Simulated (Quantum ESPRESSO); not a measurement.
# CeSiI: which magnetic order is lowest

Wanted: the moments of CeSiI and the energy of each order that was tried.

Calculated with Quantum ESPRESSO 7.5; PBE with U = 6 eV on Ce f (atomic projectors); plane waves with SSSP 1.3 efficiency PBE potentials, no spin-orbit coupling.

Report form: the programs' logs are mostly left out.

## 1. The starting structure

It takes space group P-3m1 (No. 164, trigonal). The conventional cell has a = 4.198 Å, b = 4.198 Å, c = 12.168 Å, α = 90.00°, β = 90.00°, γ = 120.00°. Nearest to Ce lie 6 Si at 3.11 to 3.19 Å and 3 I at 3.25 Å. Nearest to Si lie 3 Si at 2.43 Å and 6 Ce at 3.11 to 3.19 Å. Nearest to I lie 3 Ce at 3.25 Å. Farther neighbours and most contacts between anions are not listed.

The cell comes from Materials Project 2023-11-01, a database of computed structures, and need not be the stable phase.

## 2. Run 1 (ferro ++)

The signs are those of the starting moments on the seeded atoms, the atoms that are given a moment.

Contents of pw.in:

```
&CONTROL
  calculation = 'scf'
  prefix = 'pwscf'
  outdir = './tmp'
  pseudo_dir = './pseudo'
  disk_io = 'nowf'
/
&SYSTEM
  ibrav = 0
  nat = 6
  ntyp = 3
  ecutwfc = 50
  ecutrho = 400
  nbnd = 34
  occupations = 'smearing'
  smearing = 'fd'
  degauss = 0.00734986
  nspin = 2
  starting_magnetization(1) = 0.0833
  starting_magnetization(2) = 0
  starting_magnetization(3) = 0
/
&ELECTRONS
  conv_thr = 1.2d-08
  electron_maxstep = 150
  mixing_beta = 0.3
/
ATOMIC_SPECIES
Ce    140.1160 Ce.paw.z_12.atompaw.wentzcovitch.v1.2.upf
Si     28.0850 Si.pbe-n-rrkjus_psl.1.0.0.UPF
I     126.9045 I.pbe-n-kjpaw_psl.0.2.UPF
CELL_PARAMETERS bohr
   7.9324495838    0.0000000000    0.0000000000
  -3.9662247919    6.8697028540    0.0000000000
   0.0000000000    0.0000000000   22.9949371766
ATOMIC_POSITIONS crystal
Ce      0.0000000000    0.0000000000    0.8352440000
Ce      0.0000000000    0.0000000000    0.1647560000
Si      0.3333333300    0.6666666700    0.9949105600
Si      0.6666666700    0.3333333300    0.0050894400
I       0.3333333300    0.6666666700    0.3424029800
I       0.6666666700    0.3333333300    0.6575970200
K_POINTS automatic
6 6 2 0 0 0
HUBBARD {atomic}
U Ce-4f 6.0000
```

The run is started by

```
$ OMP_NUM_THREADS=1 mpirun -n 4 pw.x -nk 4 -in pw.in > pw.out
```

The job ended after 14 min (4 MPI ranks of Arm Neoverse V2, shared host; peak memory 2.3 GiB).

Spin moment in the atom's sphere by atom:

```
atom  spin moment in the atom's sphere (μB)
 Ce1                                  0.834
 Ce2                                  0.834
 Si3                                 -0.003
 Si4                                 -0.003
  I5                                 -0.020
  I6                                 -0.020
```

This step gave:

| Item | Value |
| --- | --- |
| smearing term TS | 0.3427 eV |
| magnetization | 1.714 μB |
| absolute magnetization | 1.865 μB |
| final state | ferromagnetic |

Spin density in the ac plane at fractional y = 0.333, with atoms of Si and I within 0.2 Å of it.

Ten even steps from '0' (-0.90 × 1e-2 e/Å³) to '9' (1.23 × 1e-2 e/Å³), each cell a mean:
```
56665433333334
57876443333334
68997544444445
45555444444444
45554444444444
55555544333445
44444443222334
44444333302333
34443333302323
34444333333333
44444433333333
44444444444444
44444444444444
43334444444444
33333344444443
33333344444443
44444444444444
45554444444444
56665544444444
44544444434444
56665543333345
66556654323455
54445554333455
45554444433444
```
Columns run along a (4.2 Å), rows up along c (12.2 Å). Atoms in or near the plane, at fractional coordinates: Si at (0.67, 0.01), I at (0.67, 0.66).

Valence density in the ac plane at fractional y = 0.333, with atoms of Si and I within 0.2 Å of it. It is the smooth field of the valence electrons, not physical close to the nuclei.

Ten steps, logarithmic in the rise over the least value, from '_' (0.0 e/Å³) to '@' (2.0 e/Å³), each cell a mean:
```
++++++++++++****++**++****++
==++++++==++++++******++++++
==++++++====================
==++**++++==--------------==
==++++++==------------------
----------====++++****++++==
==--::--==++**##########**++
==--::--==**##****@@##**##**
==::::::==**##**##@@%%**##**
--::....--==**####**####**++
..______..::==++++****++==--
____________..::::--::::....
..........__________________
::------::::..__________..::
==++++++==--::..______..::--
++******++==--::..__..::--==
++++**++++==--::......::--==
==++++++==--::::......::::--
====++++==--::::......::::--
==++++++==----::::::::::----
==++++++++==============--==
====++========++++++++++++==
++++++++++++++************++
++++++++++******++##**++****
```
Columns run along a (4.2 Å), rows up along c (12.2 Å). Atoms in or near the plane, at fractional coordinates: Si at (0.67, 0.01), I at (0.67, 0.66).

## 3. Run 2 (antiferro +−)

pw.in, as its differences from that of step 2:

```diff
@@ -10,6 +10,6 @@
   nat = 6
-  ntyp = 3
+  ntyp = 4
   ecutwfc = 50
   ecutrho = 400
-  nbnd = 34
+  nbnd = 33
   occupations = 'smearing'
@@ -19,4 +19,5 @@
   starting_magnetization(1) = 0.0833
-  starting_magnetization(2) = 0
+  starting_magnetization(2) = -0.0833
   starting_magnetization(3) = 0
+  starting_magnetization(4) = 0
 /
@@ -28,3 +29,4 @@
 ATOMIC_SPECIES
-Ce    140.1160 Ce.paw.z_12.atompaw.wentzcovitch.v1.2.upf
+Ce1   140.1160 Ce.paw.z_12.atompaw.wentzcovitch.v1.2.upf
+Ce2   140.1160 Ce.paw.z_12.atompaw.wentzcovitch.v1.2.upf
 Si     28.0850 Si.pbe-n-rrkjus_psl.1.0.0.UPF
@@ -36,4 +38,4 @@
 ATOMIC_POSITIONS crystal
-Ce      0.0000000000    0.0000000000    0.8352440000
-Ce      0.0000000000    0.0000000000    0.1647560000
+Ce1     0.0000000000    0.0000000000    0.8352440000
+Ce2     0.0000000000    0.0000000000    0.1647560000
 Si      0.3333333300    0.6666666700    0.9949105600
@@ -45,2 +47,3 @@
 HUBBARD {atomic}
-U Ce-4f 6.0000
+U Ce1-4f 6.0000
+U Ce2-4f 6.0000
```

Elapsed: 4.6 min, on 4 MPI ranks; peak memory 2.4 GiB.

Spin moment in the atom's sphere by atom:

```
atom  spin moment in the atom's sphere (μB)
 Ce1                                  0.995
 Ce2                                  0.991
 Si3                                 -0.007
 Si4                                 -0.010
  I5                                 -0.007
  I6                                 -0.006
```

This step gave:

```yaml
smearing_term_ts: 0.06998 eV
magnetization: 2.043 μB
absolute_magnetization: 2.199 μB
final_state: ferromagnetic
```

The typed signs were not kept.

Spin density in the ac plane at fractional y = 0.333, with atoms of Si and I within 0.2 Å of it.

Ten even steps from '0' (-0.53 × 1e-2 e/Å³) to '9' (2.89 × 1e-2 e/Å³), each cell a mean:
```
11111111000011
11111111000011
11111221111122
13432221111122
26973111111111
23432111111111
11111111111111
11111111101111
11111111101111
11111111111111
11111111111111
11111111111111
11111111111111
11111111111111
11111111111111
11111111111111
11111111111111
11211111111111
24542111111111
26962111111111
12221221111122
11111111000111
11111110000011
11111111100111
```
Columns run along a (4.2 Å), rows up along c (12.2 Å). Atoms in or near the plane, at fractional coordinates: Si at (0.67, 0.01), I at (0.67, 0.66).

Valence density in the ac plane at fractional y = 0.333, with atoms of Si and I within 0.2 Å of it. It is the smooth field of the valence electrons, not physical close to the nuclei.

Ten steps, logarithmic in the rise over the least value, from '0' (0.0 e/Å³) to '9' (2.0 e/Å³), each cell a mean:
```
55555566565665
44544555666555
45554444444444
45655433333333
45554333333333
33433445566544
43234567777765
43234676697676
42224676798676
32113467767765
10001245566543
00000012222211
11111000000000
23332210000012
45554321000123
56665432111234
55655432111234
45554322111123
44554322111223
45654332222233
45554434444434
44544445555554
55555556666665
55555566576566
```
Columns run along a (4.2 Å), rows up along c (12.2 Å). Atoms in or near the plane, at fractional coordinates: Si at (0.67, 0.01), I at (0.67, 0.66).

## 4. Run 3, typed as no spin polarisation

Contents of pw.in:

```
&CONTROL
  calculation = 'scf'
  prefix = 'pwscf'
  outdir = './tmp'
  pseudo_dir = './pseudo'
  disk_io = 'nowf'
/
&SYSTEM
  ibrav = 0
  nat = 6
  ntyp = 3
  ecutwfc = 50
  ecutrho = 400
  nbnd = 33
  occupations = 'smearing'
  smearing = 'fd'
  degauss = 0.00734986
/
&ELECTRONS
  conv_thr = 1.2d-08
  electron_maxstep = 150
  mixing_beta = 0.3
/
ATOMIC_SPECIES
Ce    140.1160 Ce.paw.z_12.atompaw.wentzcovitch.v1.2.upf
Si     28.0850 Si.pbe-n-rrkjus_psl.1.0.0.UPF
I     126.9045 I.pbe-n-kjpaw_psl.0.2.UPF
CELL_PARAMETERS bohr
   7.9324495838    0.0000000000    0.0000000000
  -3.9662247919    6.8697028540    0.0000000000
   0.0000000000    0.0000000000   22.9949371766
ATOMIC_POSITIONS crystal
Ce      0.0000000000    0.0000000000    0.8352440000
Ce      0.0000000000    0.0000000000    0.1647560000
Si      0.3333333300    0.6666666700    0.9949105600
Si      0.6666666700    0.3333333300    0.0050894400
I       0.3333333300    0.6666666700    0.3424029800
I       0.6666666700    0.3333333300    0.6575970200
K_POINTS automatic
6 6 2 0 0 0
HUBBARD {atomic}
U Ce-4f 6.0000
```

The job ended after 1.9 min (4 MPI ranks; peak memory 2.1 GiB).

This step gave:

```
smearing term TS : 0.2849 eV
final state      : non-magnetic (no spin polarisation)
```

## 5. The states side by side

An order is kept where moments of 0.15 μB or more survive with the typed signs; meshes match where a doubled cell samples the same k points as the first cell.

Orders:

```
               start    final state  typed order kept  energy over the lowest (meV a seeded atom)  largest site moment (μB)  net moment (μB a cell of the first run)  mesh matched  CPU time (s)
            ferro ++  ferromagnetic               yes                                        1741                    0.8344                                    1.714           yes          3368
        antiferro +-  ferromagnetic                no                                           0                    0.9945                                    2.043           yes          1111
no spin polarisation   non-magnetic                 -                                        1668                         0                                        0           yes         465.5
```

## 6. Fillings of the first corrected shells

```
       start  type  spin                         occupation numbers
    ferro ++    Ce    up  0.005 0.008 0.008 0.010 0.294 0.294 0.309
    ferro ++    Ce  down  0.004 0.005 0.008 0.008 0.011 0.013 0.013
    ferro ++    Ce    up  0.005 0.008 0.008 0.010 0.294 0.294 0.309
    ferro ++    Ce  down  0.004 0.005 0.008 0.008 0.011 0.013 0.013
antiferro +-   Ce1    up  0.004 0.007 0.007 0.010 0.013 0.013 0.998
antiferro +-   Ce1  down  0.004 0.004 0.007 0.007 0.009 0.012 0.012
antiferro +-   Ce2    up  0.004 0.005 0.007 0.007 0.012 0.012 0.998
antiferro +-   Ce2  down  0.004 0.005 0.007 0.007 0.008 0.012 0.012
```

## 7. Outcome

| Quantity | Value |
| --- | --- |
| moments, largest by run | 0.834, 0.994, 0 μB |
| spread of the energies of the runs with moments | 1741 meV a seeded atom |

What this shows: Under a U these runs seem to end in unlike orbital states: the fillings of their corrected shells differ, or their energies lie too far apart for exchange alone. The differences are then no exchange energies, and the ranking says little of the magnetic order. Seeding all runs from one set of occupation matrices is the usual remedy. Open 4f shells have many stationary orbital fillings, so the state need not be the lowest, and spin-only moments miss the orbital part. Energies are free energies at an electronic temperature of 1160 K, which lowers moments and differences where the moments are itinerant.

[Logs and program files are shortened in this print: banners, set-up blocks, solver, clock and traceback lines can be left out without a mark of their own.]

[Logs are printed without paths, hosts, clocks, repeated set-up lines and the standing remarks that a program may print on its own settings, such as how far it seeks lower states.]

[Hosts, paths, dates, database ids (printed as entryN), source tags and the programs' standing remarks are cut or masked in the printed files.]

[Where a cell is said to come from a database of computed structures, the database is the Materials Project.]
